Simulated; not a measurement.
# A T-VS2 monolayer in a cell of 3 units: does it distort?, part 3 of 4

Does a charge-density wave form in a T-VS2 monolayer in a cell of 3 units, and how would photoemission show it?

DFT, PBE, plane-wave PAW, default files, scalar-relativistic.

So far, work function, upper face (eV): step 2 (the plain sheet) 5.60; step 3 (relaxing the atoms) 5.59.

## Step 4: Effective bands

The supercell folds the bands of 3 small cells together. Projecting each state on the small cell's wave vectors undoes that and gives the initial-state part of what angle-resolved photoemission maps, without matrix elements.

The input, input.yaml:

```yaml
crystal:
  lattice:
    - [4.904497842, 2.831613149, 0.0]
    - [-4.904497842, 2.831613149, 0.0]
    - [0.0, 0.0, 17.8404779263]
  atoms:
    - { symbol: S, position: [0.0009820608, 0.668748427, 0.5822236781] }
    - { symbol: S, position: [0.6677439423, 0.0022541793, 0.5822010492] }
    - { symbol: S, position: [0.3342084181, 0.335465977, 0.5821461044] }
    - { symbol: V, position: [0.0007870407, 0.001630246, 0.5016789223], spin: 2.0 }
    - { symbol: V, position: [0.6673799501, 0.3355352676, 0.5017046288], spin: 2.0 }
    - { symbol: V, position: [0.3344932197, 0.6692647256, 0.5016973258], spin: 2.0 }
    - { symbol: S, position: [0.6676119281, 0.6688166036, 0.4211461014] }
    - { symbol: S, position: [0.0010055467, 0.3355154005, 0.4212827867] }
    - { symbol: S, position: [0.3343327435, 1.0022020732, 0.4211491834] }
magnetization:
  spin_polarized: true
kpoints:
  mp_grid: { grid: [12, 12, 1] }
scf:
  occupations: { method: fermi_dirac, width: 0.02 }
  n_extra_bands: 11
hamiltonian:
  xc: pbe
  pseudopotentials: { kind: paw }
output:
  forces: true
  write_potential: true
  volumetric_format: []
  efg: { contact_densities: true }
  dos:
    projected: true
    de: 0.05
    e_range: [-30, 12]
    method: { smearing: { sigma: 0.15, scheme: gaussian } }
  eigenstates:
    kpoints:
      - [0.0, 0.0, 0.0]
      - [-0.05, 0.0, 0.0]
      - [-0.1, 0.0, 0.0]
      - [-0.15, 0.0, 0.0]
      - [-0.2, 0.0, 0.0]
      - [-0.25, 0.0, 0.0]
      # [... 39 more points ...]
      - [0.0, -0.1, 0.0]
      - [0.0, -0.05, 0.0]
    e_range: [-4.0, 2.5]
    unfold: { supercell_matrix: [[2, 1, 0], [-1, 1, 0], [0, 0, 1]] }
```

Started as:

```
> dft run input.yaml --threads 4 --pin off --max-ram 12288MiB --backend cpu --events-out ev --progress --plain --runs-dir out
```

Numbers of over 12 decimals in the logs are rounded to 6 here.

What it wrote:

```text
[...]
Crystal: 9 atoms, lattice volume = 495.524 Å³
Basis set: ecut = 420 eV, 9719 PW (Γ), exchange–correlation on 80×80×240 points (8 copies of the dense FFT grid, shifted against one another)
Bands: 49, of which v1, the nominal top of the filled ones, is band 38 counted from 1 (37 counted from 0)
Symmetry: 1 space group operations
[...]
k-points: 74 of 144 (time reversal used)
[...]
Starting moments: Σ|m| = 6 μB on 3 of 9 sites
[...]
SCF iter   1: F=—  HF=-14161.411309 eV  |F-HF|=—  |Δ(HF+E_count)|=         —  Δρ=4.42e-2 (↑4.42e-2 ↓1.81e-2)  dr2=8.86e0  dr2_m=3.41e0  M=1.839 μB ∫|m|=2.478 μB  β_m=0.30  ethr=3.10e-3  ⟨swp⟩=12.9  Hψ=33643  notcnv=0
[...]
SCF iter  12: F=-14157.321253 eV  HF=-14157.321253 eV  |F-HF|=1.79e-8  |Δ(HF+E_count)|=   4.02e-8  Δρ=1.77e-6 (↑1.77e-6 ↓1.27e-6)  dr2=3.85e-8  dr2_m=2.86e-9  M=1.902 μB ∫|m|=2.570 μB  ethr=1.33e-10  ⟨swp⟩=15.4  Hψ=56168  notcnv=0
SCF 1 converged in 12 iterations: F = -14157.321253 eV  dr2 = 3.85e-8
[...]
SCF converged after 12 iterations
Magnetization: 1.9019 μB (38.4509 up, 36.5491 down)
Absolute magnetization: 2.5697 μB (∫|ρ↑−ρ↓|, with the PAW one-centre terms)
[...]
Per-site moments (μB) at R_I (Å): [(-0.036847, 0.977969), (-0.036881, 0.978047), (-0.036896, 0.977801), (0.597298, 0.977944), (0.597187, 0.977801), (0.597340, 0.978047), (-0.036851, 0.977944), (-0.037004, 0.978577), (-0.036844, 0.978055)]
Free energy (F): -14157.321253 eV
[...]
Internal energy: -14157.315022 eV  (E = F + TS)
E sigma→0 (E₀):  -14157.318138 eV
Entropy (-TS):   -0.006231 eV (-0.692 meV/atom)
Fermi energy:    -0.980811 eV
[...]
--- Forces (eV/Å), atoms counted from 1 ---
  atom   1  S     -0.00181486     0.00031500     0.00522222
  atom   2  S     -0.00014514    -0.00177260     0.00556527
  atom   3  S     -0.00014384     0.00087590     0.00928341
  atom   4  V     -0.00465801     0.00481660     0.00044731
  atom   5  V      0.00403551     0.00192759    -0.00170934
  atom   6  V      0.00334716    -0.00411026    -0.00072835
  atom   7  S     -0.00019780    -0.00084526    -0.00387424
  atom   8  S     -0.00019824    -0.00095970    -0.00937398
  atom   9  S     -0.00022366    -0.00024776    -0.00484024
  max |Σ_I F_I| component: 7.92e-6 eV/Å
--- PAW observables at the nuclei: V_zz in 10²¹ V/m², potentials from the cell's mean, atoms counted from 1 ---
  atom   1  S  V_zz =    -4.963074   η = 0.0024   by run symmetry: allowed
            electrostatic potential = -1624.127771 V   contact ρ = 19771.295407 e/Å³   contact ρ_s (e/Å³): all electrons +0.049199, valence +0.037765
  atom   2  S  V_zz =    -4.963985   η = 0.0020   by run symmetry: allowed
[...]
atom   3  S  V_zz =    -4.966677   η = 0.0059   by run symmetry: allowed
[...]
atom   4  V  V_zz =    -4.845594   η = 0.0006   by run symmetry: allowed
[...]
atom   5  V  V_zz =    -4.845453   η = 0.0005   by run symmetry: allowed
[...]
atom   6  V  V_zz =    -4.845413   η = 0.0002   by run symmetry: allowed
[...]
atom   7  S  V_zz =    -4.962171   η = 0.0045   by run symmetry: allowed
[...]
atom   8  S  V_zz =    -4.969822   η = 0.0016   by run symmetry: allowed
[...]
atom   9  S  V_zz =    -4.962665   η = 0.0016   by run symmetry: allowed
[...]
--- Band table (eV; the first three rows and the last of 148) ---
  k-point 0 ↑: bands = [... 34 lower, -1.5243, -1.5242, -0.9588, -0.7653, -0.7650, -0.6881, -0.6878, -0.3651, ... 7 higher]
  k-point 1 ↑: bands = [... 34 lower, -1.6605, -1.6527, -1.0958, -0.7302, -0.7091, -0.6723, -0.6185, -0.3772, ... 7 higher]
  k-point 2 ↑: bands = [... 34 lower, -2.0719, -1.9305, -1.1913, -0.8619, -0.7551, -0.5049, -0.4533, -0.3926, ... 7 higher]
  k-point 73 ↓: bands = [... 34 lower, -2.3568, -2.3527, -1.3095, -0.5392, -0.5371, -0.0062, -0.0032, 0.1217, ... 7 higher]
```

Wall time 3.3 min (4 threads of Arm Neoverse V2, shared host); peak memory 2.5 GiB.

This step gave:

* smearing term TS: 0.006231 eV
* DOS at the Fermi level: 4.429 states/eV/cell

A(k,E), total, spin up over k along the path and E. Zero: Fermi level.

Values in eV⁻¹, 12 rows by 16 columns, each cell a mean:
```
0.13 0.18 0.22 0.19 0.15 0.09 0.07 0.07 0.14 0.18 0.14 0.14 0.14 0.13 0.14 0.13
0.54 0.63 1.38 1.78 1.19 0.35 0.16 0.22 0.76 1.73 1.82 1.77 1.74 1.60 0.91 0.55
3.99 3.60 2.65 2.18 2.81 3.35 1.35 2.71 3.23 2.29 2.12 2.00 1.84 2.14 3.15 3.93
1.63 1.91 1.60 0.61 0.48 1.00 4.22 2.08 0.43 0.24 0.23 0.36 0.55 0.56 1.76 1.67
0.15 0.19 0.66 1.66 1.80 1.78 2.39 1.93 1.85 1.20 0.35 0.22 0.22 1.40 0.48 0.15
0.07 0.08 0.12 0.23 0.39 1.83 2.41 2.86 0.81 1.05 1.78 1.83 1.80 0.62 0.09 0.07
0.06 0.07 0.16 1.38 2.04 2.46 0.31 1.11 3.33 2.56 0.90 1.31 1.44 0.17 0.07 0.06
0.07 0.12 1.17 0.78 1.76 1.95 1.72 1.77 1.30 1.51 2.74 1.14 0.97 0.78 0.11 0.07
0.17 0.94 0.91 0.99 1.68 0.23 0.43 0.27 0.82 0.24 0.72 1.80 1.68 2.31 0.56 0.17
2.07 1.37 0.81 2.52 0.91 0.35 0.40 0.35 0.80 0.99 0.48 0.48 0.63 1.22 2.59 2.09
3.50 3.26 3.11 0.95 1.77 2.15 3.45 2.81 1.71 2.21 1.67 1.96 2.12 2.09 2.49 3.47
0.56 1.67 1.95 1.21 0.43 1.50 0.37 1.02 0.98 0.85 0.93 1.85 1.84 1.96 2.00 0.56
```
Columns: k along the path (Å⁻¹) from 0 to 3.03; rows upwards: E (eV) from -3.7 to 1.66.

A(k,E), total, spin dn over k along the path and E. Zero: Fermi level.

Values in eV⁻¹, 12 rows by 16 columns, each cell a mean:
```
2.3 2.1 2.0 1.9 1.6 0.3 0.1 0.2 0.9 2.4 2.4 1.9 1.7 2.0 2.6 2.5
3.5 3.1 2.1 2.0 2.4 2.6 0.7 1.8 3.0 1.6 1.4 1.7 1.7 1.7 1.7 3.3
0.3 0.9 1.9 1.8 1.8 2.8 3.2 3.2 0.9 0.3 0.2 0.2 0.2 0.4 1.6 0.4
0.1 0.1 0.2 0.4 0.6 0.8 4.9 2.0 1.5 1.7 0.9 0.3 0.3 1.4 0.3 0.1
0.0 0.1 0.1 0.1 0.2 1.2 1.6 2.2 0.4 0.3 1.2 1.7 1.8 0.5 0.1 0.0
0.0 0.0 0.1 0.2 0.5 1.9 0.2 1.1 1.6 0.4 0.2 0.2 0.2 0.1 0.1 0.0
0.0 0.1 0.2 1.5 2.5 1.9 0.2 0.7 2.5 3.1 1.6 1.2 1.1 0.1 0.1 0.0
0.1 0.1 1.3 0.9 1.9 1.4 1.7 1.6 1.2 0.8 2.0 1.1 1.1 0.8 0.1 0.1
0.2 1.2 0.8 1.4 1.1 0.2 0.4 0.3 0.7 0.3 0.6 1.8 1.8 2.5 0.8 0.2
3.1 1.4 1.4 2.3 1.1 1.0 1.2 1.1 1.5 2.0 1.3 0.9 0.8 1.1 2.9 3.2
2.5 3.4 2.8 0.8 1.4 1.9 2.8 2.6 0.9 1.3 0.9 2.0 2.9 3.2 2.6 2.4
0.4 1.6 1.8 1.4 0.6 1.2 0.2 0.5 1.2 0.6 1.5 1.5 0.8 0.8 1.6 0.5
```
Columns: k along the path (Å⁻¹) from 0 to 3.03; rows upwards: E (eV) from -3.7 to 1.66.

Peaks of A(k,E) at the labelled points: for each region the eleven nearest the zero at most, each over 6 % of that point's highest, and the highest may be left out; weight and spread sum the levels within three half widths or 0.3 eV, so near peaks share levels. Peaks of the spectral function:

```tsv
point	weight on	E (eV)	A (1/eV)	weight near the peak	rms spread of levels (eV)
K	total	-3.16	8.687	2	0.003
K	total	-2.82	12.01	4	0.049
K	total	0.3	4.536	1	0.005
K	total	0.62	8.484	2	0.003
K	total	1	5.156	3	0.115
K	total	1.24	8.492	3	0.115
Γ	total	-3.02	9.622	4	0.081
Γ	total	-2.88	9.578	4	0.081
Γ	total	-1.84	8.103	2	0.001
Γ	total	-0.54	8.388	2	0
Γ	total	0.16	22.12	6.999	0.06
Γ	total	0.66	4.72	1	0.001
M	total	-3.24	5.869	3	0.131
M	total	-3.08	5.979	3	0.127
M	total	-2.94	5.404	3	0.127
M	total	-2.28	8.037	2	0.012
M	total	-1.42	7.784	2	0.018
M	total	-0.88	4.269	1	0
M	total	-0.32	4.162	1	0.001
M	total	0.4	4.225	1	0.003
M	total	0.92	4.778	2	0.095
M	total	1.1	4.765	2	0.095
M	total	1.64	4.103	1	0.001
```

The DOS has structure finer than the step of the table below, so its rows give means over 1 eV, whole bins alone (the curve runs from -16.0 to 2.17 eV). Peaks (eV: height): total -12.2: 15.3, -4.6: 14.8, -2.9: 14.8, 0.6: 13.7; S 3p -4.6: 11.6, -3.1: 8.79, -2.2: 7.01, -1.5: 6.86; V 3d -12.3: 1.18, -4.6: 2.27, -2.9: 5.87, 0.6: 9.69; S 3s -12.2: 13.7; V 4s -13.9: 0.621, -5.0: 0.284, 0.9: 0.133, 1.5: 0.117.

* holds the states left over by the projection beside any projected weight of its own. DOS against E, zero at the Fermi level; means over each step; values in states/eV/cell:

```tsv
E (eV)	total	S 3p	V 3d	S 3s	V 4s	V 4p*
-15	2.6e-4	0	0	1.5e-4	1.0e-4	0
-14	1.18	0.0344	0.00139	0.731	0.408	0.00316
-13	4.54	0.141	0.152	3.76	0.450	0.0257
-12	6.28	0.101	0.471	5.58	0.0847	0.0282
-11	0	0	0	0	0	0
-10	0	0	0	0	0	0
-9	0	0	0	0	0	0
-8	0	0	0	0	0	0
-7	0	0	0	0	0	0
-6	0.859	0.603	0.155	0.0117	0.0801	0.00960
-5	6.81	5.09	1.17	0.178	0.238	0.134
-4	6.41	4.51	1.45	0.188	0.142	0.122
-3	11.3	7.07	3.76	0.236	0.0609	0.167
-2	7.28	5.77	1.18	0.159	0.0333	0.144
-1	3.94	2.57	1.25	0.0351	0.00887	0.0711
0	5.82	1.27	4.38	0.0413	0.0239	0.103
1	10.4	2.31	7.89	0.0140	0.0715	0.0949
```

Sums over each group's atoms; a table of it gives point samples, which can step over narrow peaks. The DOS of the group by E, zero at the Fermi level; values in states/eV:

```tsv
E (eV)	layer 2: V 3d	layer 3: S 3p	layer 1: S 3p	layer 3: S 3s	layer 1: S 3s	layer 2: V 4s
-15	0	0	0	0	0	0
-14	5.3e-4	0.0178	0.0178	0.449	0.449	0.564
-13	0.0525	0.0610	0.0610	1.40	1.40	0.451
-12	0.322	0.0315	0.0314	2.03	2.03	0.0201
-11	0	0	0	0	0	0
-10	0	0	0	0	0	0
-9	0	0	0	0	0	0
-8	0	0	0	0	0	0
-7	0	0	0	0	0	0
-6	0.0542	0.101	0.101	0.00142	0.00142	0.0293
-5	0.969	1.81	1.82	0.0916	0.0916	0.272
-4	0.984	1.44	1.44	0.0678	0.0678	0.121
-3	5.52	4.25	4.26	0.117	0.117	0.0605
-2	1.18	2.71	2.71	0.0904	0.0904	0.0379
-1	0.881	0.650	0.650	0.00818	0.00818	0.00399
0	3.45	0.480	0.480	0.0181	0.0181	0.0207
1	8.26	1.16	1.16	0.00686	0.00686	0.0662
2	1.09	0.331	0.331	0.0221	0.0221	0.00521
```

This run's widths, added to any smearing of the DOS itself: Gaussian 0.6 eV, Lorentzian 0.05 eV plus 0.08 an eV of depth. The intensity by binding energy, zero at the Fermi level; values in % of the maximum within 13 eV:

```tsv
binding energy (eV)	21.2 eV	60 eV	1486.7 eV	5414.7 eV	8047.8 eV
-1	1.26	1.34	0.827	0.423	0.379
0	27.0	42.7	9.26	2.55	1.98
1	37.2	36.6	17.5	5.36	4.00
2	65.9	49.5	36.5	12.9	10.0
3	99.6	99.6	48.9	16.5	12.9
4	58.3	49.6	32.7	12.7	10.5
5	48.8	37.4	29.1	12.1	10.1
6	10.7	8.67	7.16	3.52	3.12
7	2.23	2.14	2.58	1.82	1.74
8	1.07	1.37	2.56	2.20	2.16
9	0.648	1.36	3.62	3.40	3.38
10	0.441	2.01	6.69	6.55	6.53
11	0.321	5.04	18.7	18.6	18.5
12	-	21.1	80.3	80.2	80.2
13	-	18.1	73.6	73.9	74.0
14	-	6.17	26.8	27.2	27.4
15	-	2.11	8.75	8.84	8.87
16	-	1.01	3.92	3.93	3.94
```

Maxima picked by a test of local sharpness, so broad peaks and shoulders can be missing; peaks within 0.45 eV of a curve's cut are left out. Valence peaks, by row:

```tsv
photon energy (eV)	binding energy (eV)	height (% of the maximum within 13 eV)	main shell	its share (%)
21.2	4.5	66.46	S 3p	75.73
21.2	3.05	100	S 3p	60.5
21.2	0.35	40.74	V 3d	75.94
60	12.4	25.85	S 3s	71.87
60	4.5	51.19	V 3d	59.89
60	3	100	V 3d	75.78
60	0.3	63.48	V 3d	93.85
1487	12.4	100	S 3s	97.36
1487	4.55	39.02	S 3p	73.05
1487	3.05	49.05	S 3p	69.67
1487	0.4	14.12	V 3d	48.68
5415	12.45	100	S 3s	98.04
5415	4.5	15.62	S 3p	50.99
5415	3	16.56	S 3p	57.74
8048	12.45	100	S 3s	98
8048	4.5	12.91	S 3s	44.09
8048	3	12.95	S 3p	49.45
```

From the Fermi level. The planar mean, electrostatic potential by z:

z (Å), planar mean, electrostatic potential (eV) and a bar from the least value:
```
      0.0       5.59 ##############################
      0.5       5.59 ##############################
      1.0       5.59 ##############################
      1.5       5.59 ##############################
      2.0       5.59 ##############################
      2.5       5.59 ##############################
      3.0       5.59 ##############################
      3.5       5.59 ##############################
      4.0       5.58 ##############################
      4.5       5.58 ##############################
      5.0       5.57 ##############################
      5.5       5.50 ##############################
      6.0       5.18 #############################
      6.5       3.59 ##########################
      7.0      -3.03 ############
      7.5      -7.23 ####
      8.0      -6.77 #####
      8.5      -7.80 ###
      9.0      -9.17 
      9.5      -7.20 ####
     10.0      -7.13 ####
     10.5      -6.89 #####
     11.0      -1.35 ################
     11.5       4.12 ###########################
     12.0       5.29 #############################
     12.5       5.52 ##############################
     13.0       5.57 ##############################
     13.5       5.58 ##############################
     14.0       5.58 ##############################
     14.5       5.59 ##############################
     15.0       5.59 ##############################
     15.5       5.59 ##############################
     16.0       5.59 ##############################
     16.5       5.59 ##############################
     17.0       5.59 ##############################
     17.5       5.59 ##############################
```

Shapes are the site's partial DOS without matrix elements, which overweights lines from ligand s bands. Intensity against emission energy less the core level's binding energy, zero at the Fermi level; read off at these points; values in % of the unpolarised maximum:

```tsv
emission energy less the core level's binding energy (eV)	S K-beta	S K-beta, E along x	S K-beta, E along y	S K-beta, E along z	S L2,3	V L-alpha
-16.00	0.538	0.524	0.524	0.565	4.06	0.489
-15.50	0.630	0.609	0.609	0.671	5.84	0.618
-15.00	0.769	0.734	0.734	0.838	9.19	0.821
-14.50	0.988	0.932	0.932	1.10	15.9	1.18
-14.00	1.31	1.23	1.23	1.46	27.8	1.88
-13.50	1.71	1.63	1.63	1.85	47.2	3.36
-13.00	2.08	2.01	2.01	2.21	76.7	6.12
-12.50	2.23	2.15	2.15	2.39	99.4	8.80
-12.00	2.04	1.95	1.95	2.23	82.6	8.07
-11.50	1.75	1.68	1.68	1.87	44.5	4.95
-11.00	1.60	1.57	1.57	1.64	21.0	2.74
-10.50	1.62	1.63	1.63	1.60	11.3	1.78
-10.00	1.77	1.80	1.80	1.71	7.04	1.39
-9.50	2.03	2.09	2.09	1.92	4.83	1.26
-9.00	2.42	2.51	2.51	2.24	3.54	1.27
-8.50	2.99	3.13	3.13	2.70	2.72	1.39
-8.00	3.83	4.06	4.06	3.37	2.17	1.64
-7.50	5.19	5.59	5.59	4.39	1.80	2.10
-7.00	7.63	8.40	8.40	6.07	1.56	2.98
-6.50	12.6	14.4	14.4	9.18	1.47	5.09
-6.00	23.1	26.7	26.7	15.8	1.74	10.3
-5.50	41.1	46.7	46.7	29.9	2.75	20.3
-5.00	64.7	70.5	70.5	53.1	4.56	34.4
-4.50	80.4	83.0	83.0	75.1	5.82	46.1
-4.00	83.4	80.2	80.2	89.9	5.16	56.0
-3.50	91.9	86.4	86.4	103	5.02	81.4
-3.00	99.8	96.3	96.3	107	5.69	99.6
-2.92	100.0	96.5	96.5	107	5.71	98.5
-2.50	96.3	90.1	90.1	109	5.37	75.3
-2.22	92.5	83.9	83.9	110	4.87	58.7
-2.00	89.1	79.4	79.4	108	4.31	50.5
-1.50	75.2	66.0	66.0	93.4	2.65	42.9
-1.00	49.7	43.7	43.7	61.4	1.51	49.3
-0.50	28.6	25.4	25.4	34.6	1.39	70.5
0.00	16.7	14.5	14.5	20.2	0.995	54.8
0.50	8.96	7.85	7.85	10.7	0.439	16.6
1.00	5.32	4.80	4.80	6.20	0.301	4.59
```

Shapes are the site's partial DOS without matrix elements, which overweights lines from ligand s bands. Emission peaks, by row:

```tsv
line	energy (eV)	height (%)
S K-beta	-2.95	100
S K-beta, E along x	-4.45	83.19
S K-beta, E along x	-2.95	96.55
S K-beta, E along y	-4.45	83.19
S K-beta, E along y	-2.95	96.55
S K-beta, E along z	-2.25	109.8
S L2,3	-12.45	100
S L2,3	-4.45	5.848
V L-alpha	-12.35	9.048
V L-alpha	-3.05	100
V L-alpha	-0.4	72.42
```

Table of broadened DOS, unweighted empty DOS by E, zero at the Fermi level; read off at these points:

```tsv
E (eV)	broadened DOS, unweighted empty DOS (states/eV/cell)
-0.93	8.7e-4
-0.82	0.00349
-0.72	0.0123
-0.62	0.0380
-0.53	0.103
-0.42	0.247
-0.33	0.526
-0.23	1.00
-0.12	1.73
-0.03	2.73
0.07	3.98
0.17	5.42
0.28	6.96
0.38	8.46
0.47	9.76
0.57	10.7
0.68	11.3
0.78	11.4
0.88	11.1
0.97	10.6
1.07	9.84
1.18	8.99
1.27	8.06
1.38	7.08
1.48	6.03
1.57	4.98
```

Recipe: projected DOS times atomic cross section and asymmetry factor (unpolarised light, 90° from the beam), occupied states only, Fermi edge at 300 K, a Lorentzian width of 0.05 eV growing by 0.08 eV per eV of binding energy, and a resolution of 0.6 eV. Each atom is damped by exp[−depth/(λ cos θ)], θ = 0° from the normal, λ from the universal curve. Curves are cut 10 eV under the photon energy, above any shell that the free atom's threshold puts out of reach, or at the lower edge of the window: 11.2 eV at 21.2 eV, 16.1 eV at 60 eV, 16.1 eV at 1486.7 eV, 16.1 eV at 5414.7 eV and 16.1 eV at 8047.8 eV. A star in tables and legends marks shells that hold the states left over by the projection (1.1 % of the filled ones), a stand-in for orbitals that the files don't project on. Matrix elements of the solid and inelastic losses aren't modelled, nor non-dipole terms, which matter above 3 keV.

How the area divides among the shells (%):

```tsv
shell	21.2 eV	60 eV	1486.7 eV	5414.7 eV	8047.8 eV
S 3s	0.0	12.2	58.9	82.6	86.3
S 3p	65.6	23.4	31.8	12.4	8.7
V 4s	0.1	0.4	2.1	3.9	4.4
V 3d	34.2	64.1	7.0	1.0	0.6
```

States with weight above 0.08 nearest the zero at K of the zone, within the window kept, -4.0 to 1.6 eV (levels that the program groups as degenerate share a row):

```tsv
E (eV)	weight, total	spin
0.29	0.50	up
0.29	0.50	up
0.62	0.50	up
0.62	0.50	up
0.62	0.50	up
0.62	0.50	up
1.00	0.50	down
1.00	0.50	down
1.24	0.50	down
1.24	0.50	down
```

States with weight above 0.08 nearest the zero at Γ of the zone, within the window kept, -4.0 to 1.6 eV (levels that the program groups as degenerate share a row):

```tsv
E (eV)	weight, total	spin
-0.54	1.00	up
-0.54	1.00	up
0.02	1.00	up
0.14	1.00	down
0.14	1.00	down
0.15	1.00	down
0.15	1.00	down
0.22	0.99	up
0.22	1.00	up
0.66	1.00	down
```

States with weight above 0.08 nearest the zero at M of the zone, within the window kept, -4.0 to 1.6 eV (levels that the program groups as degenerate share a row):

```tsv
E (eV)	weight, total	spin
-2.27	0.94	down
-1.44	1.00	down
-1.41	0.92	up
-1.41	0.08	up
-0.89	1.00	up
-0.33	1.00	down
0.40	1.00	up
0.91	1.00	up
1.10	1.00	down
1.63	1.00	down
```

The largest force component on a free atom is 0.009 eV/Å, so the atoms are at rest for these settings too. At the Fermi level the DOS is 4.43 states/eV a cell, and on the broadened curves V 3d holds 76 % of the total there.

(Part 3 of 4 ends here.)

[Logs are printed without paths, hosts, clocks, repeated set-up lines and the standing remarks that a program may print on its own settings, such as how far it seeks lower states.]

[Hosts, paths, dates, database ids (printed as entryN), source tags and the programs' standing remarks are cut or masked in the printed files.]

[Maps of the electrostatic potential energy from the program leave out the sawtooth potential of an applied field or a dipole correction, so their vacuum need not be flat; work functions include it.]
